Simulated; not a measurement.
# LaNbO4 (C2/c): spin-orbit coupling beyond the local functionals

How far does spin-orbit coupling move the gap of LaNbO4 (C2/c)?

Program: an electronic-structure code. Level of theory: density functionals with and without spin-orbit coupling, plane waves, PAW. Results are calculated unless marked as measured.

**The experiments to reproduce.**

- Gap 4.35 eV: direct gap, Elliott-Toyozawa fit including exciton; UV-vis diffuse reflectance; powder (solid-state reaction, ground powder) (“Accurate Determination of the Bandgap Energy of the Rare-Earth Niobate Series”, 2023, pmc:9940290).

This is a report of a sequence of runs, with most program output left out.

### Step 1. The structure

It takes space group C2/c (No. 15, monoclinic). The conventional cell has a = 7.342 Å, b = 11.519 Å, c = 5.201 Å, α = 90.00°, β = 130.91°, γ = 90.00°. La has 8 O at 2.45 to 2.55 Å nearest. Nearest to Nb lie 4 O at 1.85 to 1.91 Å. O has 1 Nb at 1.85 Å and 2 La at 2.45 to 2.52 Å nearest. O has 2 Nb at 1.91 to 2.50 Å and 2 La at 2.49 to 2.55 Å nearest. Farther neighbours and most contacts between anions are not listed.

Geometry: measured cell, ions relaxed with LDA. The runs that relaxed it are not among those shown. Spin-orbit coupling is left out unless a step names it. The default PAW set here is soft_2. Its files were made with PBE.

### Step 2. HSE06, 2×2×4 mesh

This step: DFT, HSE06, plane waves, PAW.

input.yaml reads:

```yaml
crystal:
  lattice:
    - [3.6708003299, -5.7595, 0.0]
    - [3.6708003299, 5.7595, 0.0]
    - [-3.4059400324, 0.0, 3.931042379]
  atoms:
    - { symbol: La, position: [0.6299844719, 0.3700155281, 0.25] }
    - { symbol: La, position: [0.3700155281, 0.6299844719, 0.75] }
    - { symbol: Nb, position: [0.1021045416, 0.8978954584, 0.25] }
    - { symbol: Nb, position: [0.8978954584, 0.1021045416, 0.75] }
    - { symbol: O, position: [0.0552478889, 0.6492337013, 0.3415243402] }
    - { symbol: O, position: [0.3507662987, 0.9447521111, 0.1584756598] }
    - { symbol: O, position: [0.9447521111, 0.3507662987, 0.6584756598] }
    - { symbol: O, position: [0.6492337013, 0.0552478889, 0.8415243402] }
    - { symbol: O, position: [0.7953590848, 0.7316029856, 0.8130016407] }
    - { symbol: O, position: [0.2683970144, 0.2046409152, 0.6869983593] }
    - { symbol: O, position: [0.2046409152, 0.2683970144, 0.1869983593] }
    - { symbol: O, position: [0.7316029856, 0.7953590848, 0.3130016407] }
kpoints:
  mp_grid: { grid: [2, 2, 4] }
  band_path:
    path:
      - [0.0, 0.0, 0.0]
      - [0.0, 0.0, 0.5]
      - [-0.33158348, 0.33158348, 0.5]
      - [-0.66841652, -0.33158348, 0.5]
      - [-0.5, -0.5, 0.5]
      - [-0.5, 0.5, 0.0]
      - [-0.5, 0.0, 0.5]
      - [-0.5, 0.0, 0.0]
    npoints: 1
hamiltonian:
  xc: hse06
scf:
  occupations: { method: fixed }
  n_extra_bands: 8
output:
  eigenvalues: true
```

Started as:

```
$ dft run input.yaml --threads 24 --pin off --max-ram 82944MiB --backend cuda --events-out ev --progress --plain --runs-dir out --devices 1 --max-vram 78GiB
```

Run time: 8.8 s. Hardware: 1 × NVIDIA GB200 (shared by 2 runs) with 24 threads of Arm Neoverse V2, shared host; peak memory 1.6 GiB; 42 s of CPU time.

Numbers from this step:

```
gap                     : 5.235 eV
valence top at          : Γ
conduction bottom at    : Y
least direct gap        : 5.395 eV
exact-exchange fraction : 0.25
```

The gap is indirect, with the least direct gap 0.16 eV higher.

### Step 3. HSE06+SOC, 2×2×4 mesh

The many-body steps leave out spin-orbit coupling, so its effect is taken from a two-component run, with twice the bands.

This step: DFT, HSE06 with spin-orbit coupling, plane waves, PAW.

input.yaml, as its differences from that of step 2:

```diff
@@ -35,3 +35,6 @@
   occupations: { method: fixed }
-  n_extra_bands: 8
+  n_extra_bands: 16
+magnetization:
+  noncollinear: true
+  spin_orbit: true
 output:
```

It took 25 s on 1 × NVIDIA GB200 (shared by 2 runs) with 24 threads; peak memory 2.6 GiB.

This step gave:

```yaml
gap: 5.235 eV
valence_top_at: Γ
conduction_bottom_at: Y
least_direct_gap: 5.394 eV
exact_exchange_fraction: 0.25
```

The gap is that of HSE06.

### Step 4. Together

Times are wall times on 1 × NVIDIA GB200 (shared by 2 runs) with 24 threads of Arm Neoverse V2, shared host, good to a factor of about two.

| level | gap (eV) | with coupling (eV) | change (eV) | time | with coupling |
| --- | --- | --- | --- | --- | --- |
| HSE06 | 5.23 | 5.24 | +0.001 | 8.8 s | 25 s |

### Step 5. Results

```
HSE06     : 5.23 eV
HSE06+SOC : 5.24 eV
```

**Reading.** Spin-orbit coupling changes the gap by +0.001 eV and the least direct gap by −0.001 eV. Against experiment, by HSE06+SOC: the direct gap of 5.39 eV lies +1.04 eV from the measured 4.35 eV (electronic, 2023). The lattice is static and excitons are left out.

[Paths, hosts, dates, memory and timing lines, banners, echoed tables and standing remarks are left out of the program output.]

[Logs are printed without paths, hosts, clocks, repeated set-up lines and the standing remarks that a program may print on its own settings, such as how far it seeks lower states.]

[Runs of the session that timed out or met a known fault of the program may be left out.]

[Cells called generated may have been cut or substituted from an entry of the Crystallography Open Database or the Materials Project.]

[Hosts, paths, dates, database ids (printed as entryN), source tags and the programs' standing remarks are cut or masked in the printed files.]
